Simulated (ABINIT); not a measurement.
# Quasiparticle gap of Be2C (Fm-3m) in ABINIT, part 3 of 3

Aim: the G0W0 gap of Be2C (Fm-3m) on PBE, step by step.

ABINIT 10.8.3; PBE and many-body steps on it, plane waves. Known limits of the many-body steps: not at the basis limit; coarse k mesh.

So far. Step 3 (Bands along the symmetry lines): The gap is 1.174 eV, as in the run before at this level. Step 4 (Empty states on the mesh, 4×4×4 mesh, 25 bands): On this mesh the gap is 1.174 eV.

The database entry behind the starting cell differs from later determinations by our own check (0.1 to 0.3 % short, probably kX units), so it need not match the best structure at ambient conditions.

**5. Screening, 4×4×4 mesh, 21 bands, screening to 108.8 eV**

The RPA dielectric matrix is built and inverted for each q.

This step: RPA screening on PBE, plane waves, norm-conserving pseudopotentials.

run.abi reads:

```
acell 3*1.0 Angstrom
rprim 
  -0.000000000000 2.165000000000 2.165000000000
  2.165000000000 -0.000000000000 2.165000000000
  2.165000000000 2.165000000000 -0.000000000000
ntypat 2
znucl 4 6
natom 3
typat 1 1 2
xred 
  0.250000000000 0.250000000000 0.250000000000
  0.750000000000 0.750000000000 0.750000000000
  0.000000000000 0.000000000000 0.000000000000
pp_dirpath "pseudos"
pseudos "Be.upf, C.upf"
ecut 38
ngkpt 4 4 4
nshiftk 1
shiftk 0 0 0
kptopt 1
chksymbreak 0
istwfk *1
occopt 1
irdwfk 1
optdriver 3
nband 21
ecuteps 4
inclvkb 2
awtr 1
symchi 1
indata_prefix "in"
outdata_prefix "out"
tmpdata_prefix "tmp"
```

On the command line:

```
> OMP_NUM_THREADS=1 mpirun -n 4 abinit run.abi > log
```

Numbers of over 12 decimals in the logs are rounded to 6 here.

The log of the run:

```text
.Version 10.8.3 of ABINIT. v10.8.2 released Aug 2026.

 Symmetries : space group Fm -3 m (#225); Bravais cF (face-center cubic)
[... echo of the input left out ...]
== DATASET  1 ==================================================================
-   mpi_nproc: 4, omp_nthreads: 1 (-1 if OMP is not activated)

--- !DatasetInfo
iteration_state: {dtset: 1, }
dimensions: {natom: 3, nkpt: 8, mband: 21, nsppol: 1, nspinor: 1, nspden: 1, mpw: 1540, }
cutoff_energies: {ecut:  38.0, pawecutdg:  -1.0, }
electrons: {nelect:   1.20000000E+01, charge:   0.00000000E+00, occopt:   1.00000000E+00, tsmear:   1.00000000E-02, }

 SCREENING: Calculation of the susceptibility and dielectric matrices

 Based on a program developped by R.W. Godby, V. Olevano, G. Onida, and L. Reining.
 Incorporated in ABINIT by V. Olevano, G.-M. Rignanese, and M. Torrent.
.Using double precision arithmetic ; gwpc =  8

[... cell and pseudopotentials left out ...]
--------------------------------------------------------------------------------

 ==== K-mesh for the wavefunctions ====
 Number of points in the irreducible wedge :     8
[... list of points left out ...]
 Together with 48 symmetry operations and time-reversal symmetry
 yields    64 points in the full Brillouin Zone.

 ==== Q-mesh for the screening function ====
 Number of points in the irreducible wedge :     8
[... list of points left out ...]
 Together with 48 symmetry operations and time-reversal symmetry
 yields    64 points in the full Brillouin Zone.

 setmesh: FFT mesh size selected  =    24x   24x   24
          total number of points  =        13824

 vcoul_init : cutoff-mode = AUXILIARY_FUNCTION
 q-points for optical limit:   1
     1)      0.000010    0.000020    0.000030

- screening: taking advantage of time-reversal symmetry
- Maximum band index for partially occupied states nbvw = 6
- Remaining bands to be divided among processors   nbcw = 15
- Number of bands treated by each node ~3

 Number of electrons calculated from density =   12.0000; Expected =   12.0000
 average of density, n =  0.087616
 r_s =    1.3967
 omega_plasma =   28.5526 [eV]

 calculating chi0 at frequencies [eV] :
  1    0.000000E+00    0.000000E+00
  2    0.000000E+00    2.855263E+01

--------------------------------------------------------------------------------
  q-point number  1        q = ( 0.000000, 0.000000, 0.000000) [r.l.u.]
--------------------------------------------------------------------------------
[... chi0 elements left out ...]
 For q-point:  0.000010 0.000020 0.000030
  dielectric constant =   8.2375
  dielectric constant without local fields =   9.0061

  Average fulfillment of the sum rule on Im[epsilon] for q-point    1 :     33.32  [%]
[... wings left out ...]
  q-point number  2        q = ( 0.250000, 0.000000, 0.000000) [r.l.u.]
--------------------------------------------------------------------------------
[... chi0 elements left out ...]
  Average fulfillment of the sum rule on Im[epsilon] for q-point    2 :     61.86  [%]

 [... 6 further q-points ...]
```

Elapsed: 3.1 s, on 4 MPI ranks of Intel Xeon Platinum 8488C (Sapphire Rapids), shared host; peak memory 0.38 GiB; 12 s of CPU time.

Numbers from this step:

```
ε∞ with local fields, on this mesh, along the program's q direction : 8.238
the same without local fields                                       : 9.006
plasma frequency                                                    : 28.55 eV
plane waves in the screening matrix                                 : 59
```

Local fields lower ε∞ by 9 %. On a Γ-centred mesh this coarse the value itself is usually too large, while a short band sum pulls it down.

**6. Self-energy, 4×4×4 mesh, 21 bands, screening to 108.8 eV**

The self-energy is evaluated for the states that the input lists, and the levels follow from it, in one-shot runs by the linearised quasiparticle equation.

This step: G0W0 on PBE, plane waves, norm-conserving pseudopotentials.

run.abi: that of step 5 with these lines changed.

```diff
@@ -24,8 +24,17 @@
 irdwfk 1
-optdriver 3
+optdriver 4
 nband 21
+gwcalctyp 0
+ecutsigx 38
+symsigma 1
+nkptgw 2
+kptgw 
+  0.0000000000 0.0000000000 0.0000000000
+  0.5000000000 0.5000000000 0.0000000000
+bdgw 
+  4 9
+  5 8
 ecuteps 4
-inclvkb 2
-awtr 1
-symchi 1
+irdscr 1
+ppmodel 1
 indata_prefix "in"
```

The log of the run:

```text
.Version 10.8.3 of ABINIT. v10.8.2 released Aug 2026.

 Symmetries : space group Fm -3 m (#225); Bravais cF (face-center cubic)
[... echo of the input left out ...]
== DATASET  1 ==================================================================
-   mpi_nproc: 4, omp_nthreads: 1 (-1 if OMP is not activated)

--- !DatasetInfo
iteration_state: {dtset: 1, }
dimensions: {natom: 3, nkpt: 8, mband: 21, nsppol: 1, nspinor: 1, nspden: 1, mpw: 1540, }
cutoff_energies: {ecut:  38.0, pawecutdg:  -1.0, }
electrons: {nelect:   1.20000000E+01, charge:   0.00000000E+00, occopt:   1.00000000E+00, tsmear:   1.00000000E-02, }

 SIGMA: Calculation of the GW corrections

 Based on a program developped by R.W. Godby, V. Olevano, G. Onida, and L. Reining.
 Incorporated in ABINIT by V. Olevano, G.-M. Rignanese, and M. Torrent.
.Using double precision arithmetic ; gwpc =  8

[... cell and pseudopotentials left out ...]
--------------------------------------------------------------------------------

 ==== K-mesh for the wavefunctions ====
 Number of points in the irreducible wedge :     8
[... list of points left out ...]
 Together with 48 symmetry operations and time-reversal symmetry
 yields    64 points in the full Brillouin Zone.

 ==== Q-mesh for screening function ====
 Number of points in the irreducible wedge :     8
[... list of points left out ...]
 Together with 48 symmetry operations and time-reversal symmetry
 yields    64 points in the full Brillouin Zone.

 vcoul_init : cutoff-mode = AUXILIARY_FUNCTION
 q-points for optical limit:   1
     1)      0.000010    0.000020    0.000030
 setmesh: FFT mesh size selected  =    36x   36x   36
          total number of points  =        46656

 Number of electrons calculated from density =   12.0000; Expected =   12.0000
 average of density, n =  0.087616
 r_s =    1.3967
 omega_plasma =   28.5526 [eV]

 === KS Band Gaps ===
  >>>> For spin  1
   Minimum direct gap =   4.1717 [eV], located at k-point      :   0.0000  0.0000  0.0000
   Fundamental gap    =   1.1744 [eV], Top of valence bands at :   0.0000  0.0000  0.0000
                                       Bottom of conduction at :   0.5000  0.5000  0.0000
 SIGMA fundamental parameters:
 PLASMON POLE MODEL  1
 number of plane-waves for SigmaX                 1471
 number of plane-waves for SigmaC and W             59
 number of plane-waves for wavefunctions          1471
 number of bands                                    21
 number of independent spin polarizations            1
 number of spinorial components                      1
 number of k-points in IBZ                           8
 number of q-points in IBZ                           8
 number of symmetry operations                      48
 number of k-points in BZ                           64
 number of q-points in BZ                           64
 number of frequencies for dSigma/dE                 9
 frequency step for dSigma/dE [eV]                0.25
 number of omega for Sigma on real axis              0
 max omega for Sigma on real axis  [eV]           0.00
 zcut for avoiding poles [eV]                     0.10

 EPSILON^-1 parameters (SCR file):
 dimension of the eps^-1 matrix on file             59
 dimension of the eps^-1 matrix used                59
 number of plane-waves for wavefunctions          1471
 number of bands                                    21
 number of q-points in IBZ                           8
 number of frequencies                               2
 number of real frequencies                          1
 number of imag frequencies                          1

 matrix elements of self-energy operator (all in [eV])

 Perturbative Calculation

--- !SelfEnergy_ee
iteration_state: {dtset: 1, }
kpoint     : [   0.000,    0.000,    0.000, ]
spin       : 1
KS_gap     :    4.172
QP_gap     :    5.140
Delta_QP_KS:    0.968
data: !SigmaeeData |
     Band     E0 <VxcDFT>   SigX SigC(E0)      Z dSigC/dE  Sig(E)    E-E0       E
        4   8.015 -15.028 -17.183   2.563   0.809  -0.237 -14.698   0.330   8.345
        5   8.015 -15.028 -17.183   2.563   0.809  -0.237 -14.698   0.330   8.345
        6   8.015 -15.028 -17.183   2.563   0.809  -0.237 -14.698   0.330   8.345
        7  12.187 -11.931  -6.659  -3.708   0.830  -0.205 -10.633   1.298  13.485
        8  12.187 -11.931  -6.659  -3.708   0.830  -0.205 -10.633   1.298  13.485
        9  12.187 -11.931  -6.659  -3.708   0.830  -0.205 -10.633   1.298  13.485

--- !SelfEnergy_ee
iteration_state: {dtset: 1, }
kpoint     : [   0.500,    0.500,    0.000, ]
spin       : 1
KS_gap     :    5.895
QP_gap     :    6.850
Delta_QP_KS:    0.954
data: !SigmaeeData |
     Band     E0 <VxcDFT>   SigX SigC(E0)      Z dSigC/dE  Sig(E)    E-E0       E
        5   3.294 -13.356 -17.222   3.620   0.793  -0.261 -13.551  -0.195   3.099
        6   3.294 -13.356 -17.222   3.620   0.793  -0.261 -13.551  -0.195   3.099
        7   9.189 -11.110  -6.719  -3.476   0.830  -0.205 -10.351   0.759   9.948
        8  13.803 -12.523  -6.887  -4.139   0.824  -0.214 -11.290   1.233  15.036

== END DATASET(S) ==============================================================
================================================================================

 -outvars: echo values of variables after computation  --------
           etotal      0.0000000000E+00
            nband          21
             nkpt           8
          spgroup         225
 [... the other variables as echoed above ...]

 Calculation completed.
```

Elapsed: 2.8 s, on 4 MPI ranks; peak memory 0.12 GiB.

Numbers from this step:

- G0W0 gap on the points computed: 1.603 eV
- starting gap on the mesh: 1.174 eV
- k of the valence top: 0, 0, 0
- k of the conduction bottom: 0.5, 0.5, 0
- Z at the valence top: 0.809
- Z at the conduction bottom: 0.83
- least direct G0W0 gap on the computed points: 5.140 eV

The gap on the mesh goes from 1.17 eV to 1.60 eV, a correction of +0.43 eV.

Limits: finite bands, cutoff and mesh; coarse k mesh. v1 is the top filled band, c1 the lowest empty one. The levels before and after the correction (eV, zero at the valence-band top of each column):

```tsv
	conduction bottom	valence top
Kohn-Sham	1.17	0.00
G0W0	1.60	0.00
```

```tsv
	level	energy (eV)
Kohn-Sham	Γ v3-v1	0.000
Kohn-Sham	Γ c1-c3	4.172
Kohn-Sham	(0.5 0.5 0) v2-v1	-4.721
Kohn-Sham	(0.5 0.5 0) c1	1.174
Kohn-Sham	(0.5 0.5 0) c2	5.788
G0W0	Γ v3-v1	0.000
G0W0	Γ c1-c3	5.140
G0W0	(0.5 0.5 0) v2-v1	-5.246
G0W0	(0.5 0.5 0) c1	1.603
G0W0	(0.5 0.5 0) c2	6.691
```

**7. Where the time went**

Times are wall times on 4 MPI ranks of Intel Xeon Platinum 8488C (Sapphire Rapids), shared host, good to a factor of about two.

```tsv
step	time	share	memory (GiB)
ground state	6.9 s	33 %	0.31
bands along the symmetry lines	5.4 s	26 %	0.28
empty states on the mesh	2.7 s	13 %	0.08
screening	3.1 s	15 %	0.38
self-energy	2.8 s	13 %	0.12
```

**8. Summary of results**

| Quantity | Value |
| --- | --- |
| PBE gap | 1.17 eV, indirect |
| G0W0 gap on the mesh | 1.60 eV |
| GW settings | 4×4×4 mesh, 21 bands, screening to 108.8 eV, Godby-Needs plasmon pole |
| known limits | not at the basis limit; coarse k mesh |

G0W0 moves the gap on the mesh from 1.17 eV to 1.60 eV (+0.43 eV), with Z of 0.81 and 0.83 at the edges. Local fields lower the RPA ε∞ on this mesh from 9.01 to 8.24; a Γ-centred mesh this coarse tends to raise both, most where the direct gap is narrow, while a short band sum lowers them. Only 2 of the mesh's irreducible points were corrected, so a valley elsewhere could overtake. Bands and cutoff are finite, so the gap is not at the basis limit. The miss can reach some tenths of an eV and take either sign; the mesh is an error of its own. In the G0W0 run levels were corrected at 2 k points alone, so a gap called «on the mesh» is the least over those, and an edge elsewhere would be missed. The 4×4×4 mesh is coarse for this cell, which bears on the long-range parts of exchange and screening.

[Paths, hosts, dates, memory and timing lines, banners, echoed tables and standing remarks are left out of the program output.]

[Logs are printed without paths, hosts, clocks, repeated set-up lines and the standing remarks that a program may print on its own settings, such as how far it seeks lower states.]

[Runs of the session that timed out or met a known fault of the program may be left out.]

[Hosts, paths, dates, database ids (printed as entryN), source tags and the programs' standing remarks are cut or masked in the printed files.]

[G0W0 gaps are taken among the corrected bands and points alone; a level outside them can change the order at an edge.]

[Where the unnamed code stands beside ABINIT at settings called matched, ABINIT's density can come from a denser mesh and the files from another edition; pairs whose starting gaps differed by over 0.03 eV were left out, so agreement reads better than it is.]
